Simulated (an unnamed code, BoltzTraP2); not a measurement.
## Carriers in Cs2Se

How do electrons and holes move in Cs2Se? Find the band edges, their curvature and the transport coefficients against doping.

Calculated with the unnamed code; DFT LDA, scalar-relativistic, plane waves, PAW.

### Step 1. The starting structure

Symmetry: P-3m1, No. 164, trigonal system. Conventional cell: a = 5.505 Å, b = 5.505 Å, c = 6.626 Å, α = 90.00°, β = 90.00°, γ = 120.00°. Cs has 3 Se at 3.55 Å nearest. Se has 6 Cs at 3.55 Å nearest. Farther neighbours and most contacts between anions are not listed.

### Step 2. A first look on a coarse mesh

A cheap first run: it tells metal from semiconductor and sets the mesh and the occupations of what follows.

input.yaml reads:

```yaml
crystal:
  lattice:
    - [5.505007, 0.0, 0.0]
    - [-2.752503, 4.767476, 0.0]
    - [0.0, 0.0, 6.626414]
  atoms:
    - { symbol: Cs, position: [0.666667, 0.333333, 0.760981] }
    - { symbol: Cs, position: [0.333333, 0.666667, 0.239019] }
    - { symbol: Se, position: [0.0, 0.0, 0.0] }
kpoints:
  mp_grid: { grid: [6, 6, 4] }
hamiltonian:
  xc: lda
scf:
  occupations: { method: gaussian, width: 0.1 }
output:
  forces: true
  stress: true
  eigenvalues: true
```

Launch:

```console
dft run input.yaml --threads 2 --pin off --max-ram 5120MiB --backend cpu --events-out ev --progress --plain --runs-dir out
```

Numbers of over 12 decimals in the logs are rounded to 6 here.

Log:

```text
Warning: the atoms were moved onto the symmetric positions of the space group found under crystal.symmetry.tolerance 1.0e-5 (fractional; no operation is sought that the atoms, as they stand in a round, miss by more than twice it, and no atom is moved by as much as it), and the run uses the moved positions. Before a round's move an operation carried an atom to 5.51e-6 Å from where it should land, the largest such dist [...]
Engine: dft, aarch64-unknown-linux-gnu
Pseudopotentials: kind: paw
Pseudopotential: Cs, paw, valence charge 9, recommended cutoff 420 eV (normal), Cs.paw
Pseudopotential: Se, paw, valence charge 16, recommended cutoff 420 eV (normal), Se.paw
Functional definition: SPW92
  exchange = slater_x
  correlation = pw_c
Crystal: 3 atoms, lattice volume = 173.910 Å³
Basis set: ecut = 420 eV, 3389 PW (Γ)
Bands: 21, of which v1, the nominal top of the filled ones, is band 17 counted from 1 (16 counted from 0)
Symmetry: 12 space group operations
Space group: P-3m1 (ITA 164), of the structure as read, at distance tolerance 5.6e-5 Å
k-points: 24 of 144
Non-local potential: Cs, projectors of the file, l = 0: 3, l = 1: 2, l = 2: 2, l = 3: 2
Non-local potential: Se, projectors of the file, l = 0: 2, l = 1: 2, l = 2: 3, l = 3: 1
PAW form: soft (Blöchl's): semilocal exchange-correlation on the pseudo side does not see the compensation charge
PAW frozen core: Cs, regenerated for the run's functional, and the local potential with it (the file was generated under x = pbe(κ = 0.804, μ = 0.219515), c = pbe(β = 0.066725))
PAW frozen core: Se, regenerated for the run's functional, and the local potential with it (the file was generated under x = pbe(κ = 0.804, μ = 0.219515), c = pbe(β = 0.066725))
PAW one-centre angular grid: Cs, 194 points (default); XC on 64 Gauss nodes
PAW one-centre angular grid: Se, 590 points (default); XC on 64 Gauss nodes
Initial density: superposition of atomic densities (neutral atoms: chi_scale 0, normalization atom), corrected by the library's trained network
Initial wavefunctions: pseudopotential atomic-orbital guess
Functional: x = slater, c = lda
SCF iter   1: F=—  HF=-16395.912212 eV  |F-HF|=—  |Δ(HF+E_count)|=         —  Δρ=3.41e-3  dr2=2.50e-2  ethr=1.77e-3  ⟨swp⟩=6.4  Hψ=2513  notcnv=0
preconditioner: auto → Resta (q_TF=auto, 2.079 Å⁻¹)  ε∞=2.8  [insulator: Δε(μ)=1.027 eV  Ē_g=9.461 eV  σ=0.100 eV  W_gap=1.00  n_scr=22 (ndim 8)  ℏωp=12.6 eV  f_vac=0.222  D(μ)=0.00/eV (n_scr^D=0)  ε∞_Penn≈2.8]
SCF iter   2: F=—  HF=-16395.904578 eV  |F-HF|=—  |Δ(HF+E_count)|=   7.63e-3  Δρ=1.59e-3  dr2=3.49e-3  ethr=7.36e-5  ⟨swp⟩=2.2  Hψ=866  notcnv=0
SCF iter   3: F=—  HF=-16395.903777 eV  |F-HF|=—  |Δ(HF+E_count)|=   8.01e-4  Δρ=4.16e-4  dr2=2.76e-4  ethr=1.03e-5  ⟨swp⟩=2.2  Hψ=719  notcnv=0
SCF iter   4: F=—  HF=-16395.903759 eV  |F-HF|=—  |Δ(HF+E_count)|=   1.74e-5  Δρ=8.16e-5  dr2=3.08e-5  ethr=8.12e-7  ⟨swp⟩=2.8  Hψ=737  notcnv=0
SCF iter   5: F=—  HF=-16395.903791 eV  |F-HF|=—  |Δ(HF+E_count)|=   3.18e-5  Δρ=3.42e-5  dr2=3.78e-6  ethr=9.07e-8  ⟨swp⟩=2.5  Hψ=852  notcnv=0
SCF iter   6: F=—  HF=-16395.903791 eV  |F-HF|=—  |Δ(HF+E_count)|=   1.91e-7  Δρ=1.32e-5  dr2=4.88e-7  ethr=1.11e-8  ⟨swp⟩=2.0  Hψ=912  notcnv=0
SCF iter   7: F=-16395.903791 eV  HF=-16395.903791 eV  |F-HF|=2.86e-8  |Δ(HF+E_count)|=   2.98e-7  Δρ=3.08e-6  dr2=4.25e-8  ethr=2.94e-10  ⟨swp⟩=6.0  Hψ=2363  notcnv=0
SCF 1 converged in 7 iterations: F = -16395.903791 eV  dr2 = 4.25e-8
  greatest PAW one-centre occupation: 1.000 electrons in one spin orbital (limit 2), on the Se atom at site 2 (counted from 0), in its partial waves of l = 2
SCF converged after 7 iterations
Free energy (F): -16395.903791 eV
Harris-Foulkes:  -16395.903791 eV  (|F-HF|=2.86e-8)
Internal energy: -16395.903791 eV  (E = F + TS)
E sigma→0 (E₀):  -16395.903791 eV
Fermi energy:    3.357041 eV
--- Per-component energies (eV) ---
  E_band       = -565.447275
  E_kinetic    = 404.160401
  E_local      = -4112.332872  (includes V_loc(G=0)·N_el)
  E_nonlocal   = -524.180430
  E_hartree    = 1925.889946
  E_xc         = -449.333633
  E_vxc        = -351.940715  (∫ρ·V_xc dr)
  E_paw        = -11632.811158  (= ΣΔE_a)
  E_vpaw       = 167.065803  (= ΣTr[D̂ρ^β])
  E_aug_tail   = -0.000602  (compensation charges beyond the density's cutoff)
  E_ewald      = -2010.053919
  E_core_change = 2.758475  (= ΣΔE_core)
  E_smearing   = -0.000000  (= −TS)
  E_closure    = 0.000000  (closes the sum)
  Σ components = -16395.903791   (vs F -16395.903791, Δ=0.00e0)
--- Forces (eV/Å), atoms counted from 1 ---
  atom   1  Cs    -0.00000000     0.00000000     0.23634381
  atom   2  Cs     0.00000000    -0.00000000    -0.23634381
  atom   3  Se    -0.00000000     0.00000000     0.00000000
  max |Σ_I F_I| component: 5.55e-17 eV/Å
--- Stress (GPa, compression-positive) ---
       -1.513694       0.000000       0.000000
        0.000000      -1.513694      -0.000000
        0.000000      -0.000000      -1.096937
  P = ⅓ Tr σ = -1.3748 GPa (-13.748 kbar)
--- Band table (eV; the first three rows and the last of 24) ---
  k-point 0: bands = [... 13 lower, -5.3647, 2.3242, 2.5502, 2.5502, 3.8696, 6.4501, 7.2426, 7.2426]
  k-point 1: bands = [... 13 lower, -5.4046, 2.1880, 2.5274, 2.5274, 4.4191, 6.5211, 6.8125, 6.8125]
  k-point 2: bands = [... 13 lower, -5.4560, 2.0861, 2.5052, 2.5052, 5.5128, 5.8338, 6.5517, 6.5517]
  k-point 23: bands = [... 13 lower, -5.2081, 2.5409, 2.5409, 2.6723, 6.0782, 6.0782, 6.3397, 7.2288]
```

Run time: 3 s. Hardware: 2 threads of Arm Neoverse V1, shared host; peak memory 0.42 GiB; 5.2 s of CPU time.

Numbers from this step:

```
free energy                         : -16395.9038 eV
pressure                            : -1.375 GPa
energy per atom                     : -5465.3013 eV
volume per atom                     : 57.97 Å³
VBM k                               : 0, -0.5, 0
CBM k                               : 0, 0, 0
gap on the ground-state mesh        : 1.038 eV
direct gap on the ground-state mesh : 1.319 eV
```

Force by atom:

| atom | x (eV/Å) | y (eV/Å) | z (eV/Å) | size |
| --- | --- | --- | --- | --- |
| Cs1 | 0.000 | 0.000 | 0.236 | 0.236 |
| Cs2 | 0.000 | 0.000 | -0.236 | 0.236 |
| Se3 | 0.000 | 0.000 | 0.000 | 0.000 |

The cell starts stretched (-1.4 GPa), and the mesh shows a gap of 1.04 eV.

### Step 3. Relaxation, k-mesh 6×6×4

Band edges move by tens of meV for each per cent of volume, so cell and ions are relaxed before anything is read from the bands.

Changes to input.yaml since step 2:

```diff
@@ -14,3 +14,3 @@
 scf:
-  occupations: { method: gaussian, width: 0.1 }
+  occupations: { method: gaussian, width: 0.02 }
 output:
@@ -19 +19,6 @@
   eigenvalues: true
+relax:
+  adjacent_minimum: "off"
+  f_tol: 0.005
+  max_steps: 80
+  cell: { stress_tol: 0.05 }
```

Log:

```text
[...]
Crystal: 3 atoms, lattice volume = 173.910 Å³
Basis set: ecut = 420 eV, 3389 PW (Γ)
Bands: 21, of which v1, the nominal top of the filled ones, is band 17 counted from 1 (16 counted from 0)
Symmetry: 12 space group operations
[...]
k-points: 24 of 144
[...]
SCF iter   1: F=—  HF=-16395.912174 eV  |F-HF|=—  |Δ(HF+E_count)|=         —  Δρ=3.41e-3  dr2=2.50e-2  ethr=1.77e-3  ⟨swp⟩=7.1  Hψ=2671  notcnv=0
[...]
SCF iter   7: F=-16395.903791 eV  HF=-16395.903791 eV  |F-HF|=3.27e-8  |Δ(HF+E_count)|=   2.50e-7  Δρ=3.24e-6  dr2=4.61e-8  ethr=2.94e-10  ⟨swp⟩=5.7  Hψ=2302  notcnv=0
SCF 1 converged in 7 iterations: F = -16395.903791 eV  dr2 = 4.61e-8
[...]
relax step   1: F+E_penalty+E_count = -16395.90379113 eV  Δ(F+E_penalty+E_count) = +0.000e0 eV  max|allowed force component| = 2.363e-1 eV/Å  Δτ_max = 0.0000 Å  P = -1.375 GPa  Ω = 173.910 Å³  (7 SCF iters, dr2 threshold 1.00e-7 eV, accepted)
Crystal: 3 atoms, lattice volume = 166.332 Å³
Basis set: ecut = 420 eV, 3219 PW (Γ)
[...]
iter 1 solved again at ethr=1.28e-5 eV; its pass at ethr=3.10e-3 eV (dr2=4.35e-3 eV) is discarded
[...]
SCF iter   6: F=-16395.964907 eV  HF=-16395.964907 eV  |F-HF|=1.11e-8  |Δ(HF+E_count)|=   7.42e-7  Δρ=2.98e-6  dr2=1.93e-8  ethr=8.82e-10  ⟨swp⟩=6.1  Hψ=2310  notcnv=0
SCF 2 converged in 6 iterations: F = -16395.964907 eV  dr2 = 1.93e-8
relax step   2: F+E_penalty+E_count = -16395.96490749 eV  Δ(F+E_penalty+E_count) = -6.112e-2 eV  max|allowed force component| = 1.131e-1 eV/Å  Δτ_max = 0.0168 Å  P = -0.925 GPa  Ω = 166.332 Å³  energy of the carried Pulay correction = +1.909e-4 eV  (6 SCF iters, dr2 threshold 3.00e-7 eV, accepted)
Crystal: 3 atoms, lattice volume = 147.827 Å³
Basis set: ecut = 420 eV, 2907 PW (Γ)
[...]
SCF iter   6: F=-16396.011909 eV  HF=-16396.011909 eV  |F-HF|=3.19e-8  |Δ(HF+E_count)|=   6.19e-6  Δρ=8.84e-6  dr2=2.82e-7  ethr=8.82e-10  ⟨swp⟩=5.0  Hψ=2593  notcnv=0
SCF 3 converged in 6 iterations: F = -16396.011909 eV  dr2 = 2.82e-7
relax step   3: F+E_penalty+E_count = -16396.01190911 eV  Δ(F+E_penalty+E_count) = -4.700e-2 eV  max|allowed force component| = 1.419e-1 eV/Å  Δτ_max = 0.0429 Å  P = +0.270 GPa  Ω = 147.827 Å³  energy of the carried Pulay correction = +6.948e-4 eV  (6 SCF iters, dr2 threshold 3.00e-7 eV, accepted)
[... from here on, the SCF cycles and remarks between the steps are left out ...]
relax step   4: F+E_penalty+E_count = -16396.02573242 eV  Δ(F+E_penalty+E_count) = -1.382e-2 eV  max|allowed force component| = 8.571e-2 eV/Å  Δτ_max = 0.0580 Å  P = +0.102 GPa  Ω = 145.360 Å³  energy of the carried Pulay correction = +7.664e-4 eV  (6 SCF iters, dr2 threshold 3.00e-7 eV, accepted)
relax step   5: F+E_penalty+E_count = -16396.04848393 eV  Δ(F+E_penalty+E_count) = -2.275e-2 eV  max|allowed force component| = 1.150e-2 eV/Å  Δτ_max = 0.1419 Å  P = +0.074 GPa  Ω = 136.647 Å³  energy of the carried Pulay correction = +1.029e-3 eV  (7 SCF iters, dr2 threshold 3.00e-7 eV, accepted)
relax step   6: F+E_penalty+E_count = -16396.06104091 eV  Δ(F+E_penalty+E_count) = -1.256e-2 eV  max|allowed force component| = 7.937e-2 eV/Å  Δτ_max = 0.0924 Å  P = +0.063 GPa  Ω = 131.229 Å³  energy of the carried Pulay correction = +1.199e-3 eV  (6 SCF iters, dr2 threshold 2.99e-7 eV, accepted)
relax step   7: F+E_penalty+E_count = -16396.06897531 eV  Δ(F+E_penalty+E_count) = -7.934e-3 eV  max|allowed force component| = 7.322e-2 eV/Å  Δτ_max = 0.0201 Å  P = -0.250 GPa  Ω = 130.426 Å³  energy of the carried Pulay correction = +1.225e-3 eV  (6 SCF iters, dr2 threshold 3.00e-7 eV, accepted)
relax step   8: F+E_penalty+E_count = -16396.07105485 eV  Δ(F+E_penalty+E_count) = -2.080e-3 eV  max|allowed force component| = 4.057e-2 eV/Å  Δτ_max = 0.0081 Å  P = -0.063 GPa  Ω = 129.101 Å³  energy of the carried Pulay correction = +1.268e-3 eV  (5 SCF iters, dr2 threshold 3.00e-7 eV, accepted)
relax step   9: F+E_penalty+E_count = -16396.07151059 eV  Δ(F+E_penalty+E_count) = -4.557e-4 eV  max|allowed force component| = 1.659e-2 eV/Å  Δτ_max = 0.0475 Å  P = -0.033 GPa  Ω = 130.413 Å³  energy of the carried Pulay correction = +1.225e-3 eV  (6 SCF iters, dr2 threshold 1.03e-7 eV, accepted)
relax step  10: F+E_penalty+E_count = -16396.07185277 eV  Δ(F+E_penalty+E_count) = -3.422e-4 eV  max|allowed force component| = 2.836e-4 eV/Å  Δτ_max = 0.0189 Å  P = -0.003 GPa  Ω = 129.493 Å³  energy of the carried Pulay correction = +1.255e-3 eV  (7 SCF iters, dr2 threshold 1.72e-8 eV, accepted)
[...]
SCF iter   1: F=—  HF=-16396.071047 eV  |F-HF|=—  |Δ(HF+E_count)|=         —  Δρ=8.25e-5  dr2=9.44e-7  ethr=4.09e-6  ⟨swp⟩=2.5  Hψ=3771  notcnv=0
eigensolver tolerance schedule: the retry pair's looser diagonalisation over-reported the residual by 1473.00 of it (diagonalisation noise at an unbounded share of the residual, at the tolerance the schedule requests for it); recorded, not acted on — ethr = c·dr2/N_el stays at c = 1.0e-1
[...]
SCF iter   2: F=—  HF=-16396.071047 eV  |F-HF|=—  |Δ(HF+E_count)|=   4.12e-7  Δρ=4.45e-5  dr2=4.27e-7  ethr=2.78e-9  ⟨swp⟩=2.1  Hψ=915  notcnv=0
[...]
SCF iter   5: F=-16396.071047 eV  HF=-16396.071047 eV  |F-HF|=0.00e0  |Δ(HF+E_count)|=  3.64e-11  Δρ=2.06e-7  dr2=2.49e-11  ethr=1.00e-12  ⟨swp⟩=4.8  Hψ=2569  notcnv=0
SCF 11 converged in 5 iterations: F = -16396.071047 eV  dr2 = 2.49e-11
relax step  11: F+E_penalty+E_count = -16396.07104700 eV  Δ(F+E_penalty+E_count) = +8.058e-4 eV  max|allowed force component| = 3.440e-4 eV/Å  Δτ_max = 0.0000 Å  P = -0.005 GPa  Ω = 129.493 Å³  stress off target by 6.15e-3 GPa  SCF on the basis re-selected at this cell (its energy is not comparable with the rows above)  (5 SCF iters)
basis re-selected at this cell: Δ(F+E_penalty+E_count) = +8.058e-4 eV, ΔP = -0.002 GPa vs the last step (what re-selecting the basis moved, of the pressure what is left beyond the Pulay correction that the steps carried, after the strain that the cell walked since its last selection, with what the two solves' SCF thresholds leave and, on support functions, any second-order correction that the steps lacked; it is no measure of the basis error at this ecutwfc). The dense FFT grid was sized anew with the basis: this SCF ran on 36×36×36 points, the steps before it on 40×40×45, so part of this shift can come from that change (see relax.cell in the input reference). [rest of the remark cut]
SCF converged after 5 iterations
Free energy (F): -16396.071047 eV
[...]
Internal energy: -16396.071047 eV  (E = F + TS)
E sigma→0 (E₀):  -16396.071047 eV
Fermi energy:    5.847211 eV
[...]
--- Forces (eV/Å), atoms counted from 1 ---
  atom   1  Cs    -0.00000000    -0.00000000    -0.00034396
  atom   2  Cs     0.00000000     0.00000000     0.00034396
  atom   3  Se    -0.00000000    -0.00000000     0.00000000
  max |Σ_I F_I| component: 4.63e-18 eV/Å
--- Stress (GPa, compression-positive) ---
       -0.006153       0.000000       0.000000
        0.000000      -0.006153      -0.000000
        0.000000      -0.000000      -0.003927
  P = ⅓ Tr σ = -0.0054 GPa (-0.054 kbar)
--- Band table (eV; the first three rows and the last of 24) ---
  k-point 0: bands = [... 13 lower, -2.9135, 4.4595, 4.5150, 4.5150, 6.6641, 8.2658, 9.3550, 9.3550]
  k-point 1: bands = [... 13 lower, -3.0164, 4.1649, 4.4024, 4.4024, 7.5897, 8.5400, 8.5400, 8.7100]
  k-point 2: bands = [... 13 lower, -3.1174, 3.9354, 4.3022, 4.3022, 8.0172, 8.0172, 8.9737, 9.7380]
  k-point 23: bands = [... 13 lower, -2.6606, 4.5071, 4.5119, 4.5119, 9.2812, 9.2812, 9.7084, 10.0272]
--- Relaxed structure (10 steps of the walk, 10 accepted, 1 SCFs on fresh bases) ---
  F+E_penalty+E_count = -16396.07104700 eV   max|allowed force component| = 3.440e-4 eV/Å   (the final SCF, on the basis selected at the relaxed cell)
  cell:  # Å, volume = 129.4927 Å³
    - [5.346634, -2.803702908673416e-7, 0]
    - [-2.673317, 4.630321, 0]
    - [0, 0, 5.230625]
  atoms:
    - { symbol: Cs, position: [0.666667, 0.333333, 0.715433] }
    - { symbol: Cs, position: [0.333333, 0.666667, 0.284567] }
    - { symbol: Se, position: [0, 0, 1.7452611885068925e-19] }
```

Wall time 29 s (2 threads); peak memory 0.44 GiB; 57 s of CPU time.

Step by step:

| step | energy less that of the first step (eV) | largest force component (eV/Å) | pressure (GPa) | volume (Å³) |
| --- | --- | --- | --- | --- |
| 1 | 0.0000 | 0.2363 | -1.37 | 173.91 |
| 2 | -0.0611 | 0.1132 | -0.93 | 166.33 |
| 3 | -0.1081 | 0.1419 | 0.27 | 147.83 |
| 4 | -0.1219 | 0.0857 | 0.10 | 145.36 |
| 5 | -0.1447 | 0.0115 | 0.07 | 136.65 |
| 6 | -0.1573 | 0.0794 | 0.06 | 131.23 |
| 7 | -0.1652 | 0.0732 | -0.25 | 130.43 |
| 8 | -0.1673 | 0.0406 | -0.06 | 129.10 |
| 9 | -0.1677 | 0.0166 | -0.03 | 130.41 |
| 10 | -0.1681 | 0.0003 | 0.00 | 129.49 |
| 11* | -0.1673 | 0.0003 | -0.01 | 129.49 |

Relaxation steps marked * repeat the geometry before them on a plane-wave basis chosen anew for their cell, so energy and pressure can jump there.

The run keeps the 12 symmetry operations that it works with, so distortions that break them were not tested.

| cell as run | before | after | change |
| --- | --- | --- | --- |
| a (Å) | 5.505 | 5.347 | -2.9 % |
| b (Å) | 5.505 | 5.347 | -2.9 % |
| c (Å) | 6.626 | 5.231 | -21.1 % |
| volume (Å³/atom) | 57.97 | 43.16 | -25.5 % |

The atoms that moved most (Å, as changes of fractional coordinates times the final cell):

| atom | dx | dy | dz | length |
| --- | --- | --- | --- | --- |
| Cs1 | 0.000 | 0.000 | -0.238 | 0.238 |
| Cs2 | 0.000 | 0.000 | 0.238 | 0.238 |

The relaxed structure:

```xyz
3
Lattice="5.3466 0.0000 0.0000 -2.6733 4.6303 0.0000 0.0000 0.0000 5.2306" Properties=species:S:1:pos:R:3 pbc="T T T"
Cs    2.6733    1.5434    3.7422
Cs    0.0000    3.0869    1.4885
Se    0.0000    0.0000    0.0000
```

This step gave:

* free energy: -16396.0710 eV
* pressure: -0.005411 GPa
* energy per atom: -5465.3570 eV
* volume per atom: 43.16 Å³
* VBM k: 0.3333, 0.3333, 0
* gap on the ground-state mesh: 1.634 eV
* direct gap on the ground-state mesh: 2.030 eV

The relaxation ends with a largest force component of 3.4e-4 eV/Å and a pressure of -0.01 GPa.

### Step 4. Relaxing the structure, k-mesh 6×6×6

This relaxation starts from the cell in which the run before ended, with a plane-wave basis chosen for that cell.

input.yaml, the sections that differ from step 3:

```yaml
crystal:
  lattice:
    - [5.3466344816, -2.804e-07, 0.0]
    - [-2.673316998, 4.630321426, 0.0]
    - [0.0, 0.0, 5.2306246747]
  atoms:
    - { symbol: Cs, position: [0.6666666667, 0.3333333333, 0.7154329022] }
    - { symbol: Cs, position: [0.3333333333, 0.6666666667, 0.2845670978] }
    - { symbol: Se, position: [0.0, 0.0, 0.0] }
kpoints:
  mp_grid: { grid: [6, 6, 6] }
# hamiltonian, scf, output, relax: as in step 3
```

Log:

```text
[...]
Crystal: 3 atoms, lattice volume = 129.493 Å³
Basis set: ecut = 420 eV, 2543 PW (Γ)
Bands: 21, of which v1, the nominal top of the filled ones, is band 17 counted from 1 (16 counted from 0)
Symmetry: 12 space group operations
[...]
k-points: 34 of 216
[...]
--- Relaxed structure (1 steps of the walk, 1 accepted, 1 SCFs on fresh bases) ---
[...]
cell:  # Å, volume = 129.4927 Å³
    - [5.346634, -2.803806451916535e-7, 0.0]
    - [-2.673317, 4.630321, 0.0]
    - [0.0, 0.0, 5.2306246747]
  atoms:
    - { symbol: Cs, position: [0.666667, 0.333333, 0.715433] }
    - { symbol: Cs, position: [0.333333, 0.666667, 0.2845670978] }
    - { symbol: Se, position: [0.0, 0.0, 0.0] }
[key lines of the parts left out:]
SCF converged after 6 iterations
Free energy (F): -16396.071245 eV
Fermi energy:    5.847064 eV
P = ⅓ Tr σ = -0.0056 GPa (-0.056 kbar)
```

It took 7.1 s on 2 threads; peak memory 0.42 GiB; 13 s of CPU time.

Little changed from the start: no atom moved by 0.005 Å and no cell edge by 0.1 %.

This step gave:

- free energy: -16396.0712 eV
- pressure: -0.005632 GPa
- energy per atom: -5465.3571 eV

### Step 5. Tighter thresholds

The runs that follow take small differences, which need a base closer to rest than an ordinary relaxation gives.

Changes to input.yaml since step 4:

```diff
@@ -14,3 +14,3 @@
 scf:
-  occupations: { method: gaussian, width: 0.02 }
+  occupations: { method: fixed }
 output:
@@ -21,4 +21,4 @@
   adjacent_minimum: "off"
-  f_tol: 0.005
-  max_steps: 80
-  cell: { stress_tol: 0.05 }
+  f_tol: 0.001
+  max_steps: 60
+  cell: { stress_tol: 0.01 }
```

Log:

```text
[...]
Crystal: 3 atoms, lattice volume = 129.493 Å³
Basis set: ecut = 420 eV, 2543 PW (Γ)
Bands: 21, of which v1, the nominal top of the filled ones, is band 17 counted from 1 (16 counted from 0)
Symmetry: 12 space group operations
[...]
k-points: 34 of 216
[...]
--- Relaxed structure (1 steps of the walk, 1 accepted, 1 SCFs on fresh bases) ---
[...]
cell:  # Å, volume = 129.4927 Å³
    - [5.346634, -2.803806451916535e-7, 0.0]
    - [-2.673317, 4.630321, 0.0]
    - [0.0, 0.0, 5.2306246747]
  atoms:
    - { symbol: Cs, position: [0.666667, 0.333333, 0.715433] }
    - { symbol: Cs, position: [0.333333, 0.666667, 0.2845670978] }
    - { symbol: Se, position: [0.0, 0.0, 0.0] }
[key lines of the parts left out:]
SCF converged after 7 iterations
Free energy (F): -16396.071245 eV
Fermi energy:    5.029924 eV
P = ⅓ Tr σ = -0.0056 GPa (-0.056 kbar)
```

Elapsed: 6.6 s, on 2 threads; peak memory 0.41 GiB.

Little changed from the start: no atom moved by 0.005 Å and no cell edge by 0.1 %.

Numbers from this step:

```
pressure : -0.005631 GPa
```

(Part 1 of 3 ends here.)

[Launcher and loader lines and one remark on files are left out of these logs.]

[Logs are printed without paths, hosts, clocks, repeated set-up lines and the standing remarks that a program may print on its own settings, such as how far it seeks lower states.]

[Hosts, paths, dates, database ids (printed as entryN), source tags and the programs' standing remarks are cut or masked in the printed files.]
